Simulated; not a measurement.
# Be3N2 (P6_3/mmc): V_N-V_Be, q = −1, part 2 of 2

Wanted: the geometry of V_N-V_Be at charge −1 in Be3N2 (P6_3/mmc), and the states that it brings. We take a cell of 120 host atoms with 1 N and 1 Be taken out.

Plane-wave PAW DFT, PBEsol and r2SCAN; relaxation and single points of a defect supercell at fixed charge in a uniform background.

So far. Step 3 (Single point): Under PBEsol at the first k-point of a 2×2×2 shifted mesh, the highest filled state is spread over 19 of 118 atoms, and the lowest empty one, 3.40 eV above it, is spread over 26 of 118 atoms.

## (3) Single point (continued)

Valence density in the ab plane at fractional z = 0.539, through the centre, with atoms of Be and N within 0.45 Å of it. It is the smooth field of the valence electrons, not physical close to the nuclei.

Ten even steps from '_' (0.0 e/Å³) to '@' (2.7 e/Å³), each cell a mean:
```
##--..______..________..==##**--..____......______..==##
::..____..::::..______..----::..____..::::::..____..----
______::==**==::..____......______..==##**--..____......
____..==@@@@++::________________..--%%@@**::..__________
__..::**%%**::..____..__________..==##**--..____________
__..::----::..__..::::..________..::::....__....::....__
__........____..--++++::..________________..::==++--..__
____________..--##@@**::__________________::++@@##--..__
__..________..==%%##--..________________..--####==::..__
::::..____..::--==::..__________________..::----..____..
++++::..____......______________________......______..--
@@**::..__________________________________________..--##
##--..__________________________________..________::++%%
::..____..::::..____________________..::::..____..::----
______..==++==::..________________..==**==::..____......
____..==%%%%++::..______________..==@@@@++::..__________
____::++%%**::..____..__________::**%%**--..____....____
__..::----::..__....::::..____..::----::..__..::::::..__
____......____..::++++--..____........____..::++**==::__
______________::**@@%%==..________________::**@@%%==..__
__..________..--##%%++::..____..________..--**##==::..__
::::....____..::==--..____..::::....____..::--::..____..
++++--..____......______..--++++::..____......______..--
@@##--..______________..--**@@**::..______________..::##
```
Columns run along a (9.8 Å), rows up along b (9.8 Å). Atoms in or near the plane, at fractional coordinates: Be at (0.00, 0.17), Be at (0.16, 0.00), Be at (0.33, 0.32), N at (0.00, 0.00), N at (0.17, 0.33), N at (0.33, 0.17), Be at (0.00, 0.67), Be at (0.16, 0.50), Be at (0.33, 0.83), N at (0.00, 0.50), N at (0.16, 0.83), N at (0.32, 0.66), Be at (0.50, 0.16), Be at (0.67, 0.00) and more.

## (4) Single point on the relaxed structure, r2SCAN

r2SCAN on the same structure is run to see how far the result rests on the functional, though not on the errors that semilocal functionals share; the sampling changes too, to one point at (¼, ¼, ¼), so differences hold both changes. This run also reports how far each state near the gap is spread.

The sampling is now one point at (¼, ¼, ¼).

Contents of qm1.r2scan/input.yaml:

```yaml
crystal:
  checkpoint: "../qm1.relax.run"
  host: checkpoint
total_charge: -1
basis:
  ecutwfc: 500
  xc_grid: 2
hamiltonian:
  xc: r2scan
kpoints:
  mp_grid: { grid: [1, 1, 1], shift: [0.25, 0.25, 0.25] }
scf:
  occupations: { method: fermi_dirac, width: 0.01 }
  max_iter: 80
output:
  forces: true
  eigenvalues: true
  charged_corrections:
    epsilon: [4.54, 4.54, 5.47]
    static_epsilon: [11.71, 11.71, 32.82]
    defect_position: [0.5, 0.583333, 0.539123]
  eigenstates: { localisation: true }
  populations: true
  band_densities: [{ bands: [v1, v1] }, { bands: [c1, c1] }]
  write_density: true
  write_potential: true
  volumetric_format: npy
  elf: true
checkpoint:
  write: "../qm1.r2scan.run"
  compress: false
  write_wavefunctions: false
  write_every: 100000
```

Command:

```
> dft run input.yaml --threads 4 --pin off --max-ram 7536MiB --backend cpu --events-out ev --progress --plain --runs-dir out
```

Run time: 45 s. Hardware: 4 threads of Arm Neoverse V1, shared host; peak memory 2.1 GiB.

Under r2SCAN at one point at (¼, ¼, ¼) the largest force component on this structure is 0.10 eV/Å.

Under r2SCAN at one point at (¼, ¼, ¼), the highest filled state is spread over 18 of 118 atoms, and the lowest empty one, 3.88 eV above it, is spread over 20 of 118 atoms.

Smooth density of the highest filled band in the ab plane at fractional z = 0.539, through the centre, with atoms of Be and N within 0.45 Å of it.

Ten steps, logarithmic in the rise over the least value, from '0' (0.00 Å⁻³) to '9' (0.11 Å⁻³), each cell a mean:
```
3000000000000122000122210135
1000123321000000000244210133
0000255431000000111343100110
0001254320000012345221000000
1025411110001223456410110122
1135410121022222333101211343
1133211231343100011002324654
0121112333531012344204636653
0000012324311345666415734431
0110011011135677887525520110
3321000001467788998524420000
4421001103678999998444320001
2100012115789999996354310000
0000034226899999863553100000
0011156327999987536631110000
0245356326888764267555310100
1456444433454421454765312210
3555224444432122225653123320
3442024457753322024431145421
2210123346532210012112434321
0000111366410000000124433211
0000003676410001000233322100
0000024554200123200111011000
3000023331000143200000110013
```
Columns run along a (9.8 Å), rows up along b (9.8 Å). Atoms in or near the plane, at fractional coordinates: Be at (0.00, 0.17), Be at (0.16, 0.00), Be at (0.33, 0.32), N at (0.00, 0.00), N at (0.17, 0.33), N at (0.33, 0.17), Be at (0.00, 0.67), Be at (0.16, 0.50), Be at (0.33, 0.83), N at (0.00, 0.50), N at (0.16, 0.83), N at (0.32, 0.66), Be at (0.50, 0.16), Be at (0.67, 0.00) and more.

## (5) Outcome

```yaml
charge: −1
total_moment: none, the run has no spin polarisation
energy_gained_in_the_first_finished_relaxation_of_this_state_as_set_up: 3.92 eV, from the randomly displaced start
largest_displacement_from_the_ideal_sites_pbesol: 0.27 Å
atoms_nearest_to_the_centre_pbesol: Be 1.85, Be 1.85, Be 2.06, Be 2.28, Be 2.29, N 2.29, N 2.29, N 2.30 Å
correction_by_place_levels_image_charge_and_alignment_pbesol: 0.35 eV
highest_filled_state_at_the_first_k_point_pbesol_2x2x2_shifted_mesh: spread over 19 of 118 atoms
lowest_empty_state_at_the_first_k_point_pbesol_2x2x2_shifted_mesh: 3.40 eV above it, spread over 26 of 118 atoms
highest_filled_state_at_the_first_k_point_r2scan_one_point_at: spread over 18 of 118 atoms
lowest_empty_state_at_the_first_k_point_r2scan_one_point_at: 3.88 eV above it, spread over 20 of 118 atoms
```

At charge −1 the cell relaxes by 3.92 eV from its start (a figure that depends in part on that start) in its first finished relaxation; after the last one (PBEsol) atoms stand up to 0.27 Å from the ideal sites; at the first k-point (PBEsol, 2×2×2 shifted mesh) the highest filled state is spread over 19 of 118 atoms and the lowest empty one lies 3.40 eV above it. place-levels (PBEsol) holds charge −1 at 0 μB (lowest) and 2 μB (2.81 eV over the lowest), and puts (0/−1) at 1.05 eV (no change of the lowest state) above the valence top, with a gap of 3.25 eV. The energy fell by 3.919 eV from the randomly displaced start; against the sites as typed, Be48 ends farthest off, by 0.27 Å. Under PBEsol at a 2×2×2 shifted mesh the largest force component on this structure is 0.10 eV/Å, so it isn't at rest in these settings. Against a neutral run at the same places, place-levels reads the difference in charge as narrow (1.42 Å where it is widest against the cell, wide from 1.47 Å); the carrier so read can be that of either run. Keep in mind (PBEsol results): PBEsol makes the gap too small and tends to spread out bound carriers; force components of up to 0.10 eV/Å remain in a run at the final settings.

[Logs are printed without paths, hosts, clocks, repeated set-up lines and the standing remarks that a program may print on its own settings, such as how far it seeks lower states.]

[Hosts, paths, dates, database ids (printed as entryN), source tags and the programs' standing remarks are cut or masked in the printed files.]

[A defect's name tells the site on which it was built; relaxed atoms can leave that site.]

[For some hosts the program warned that the k-mesh of the response run may be too coarse for force constants and the static dielectric constant; such warnings are not shown here.]
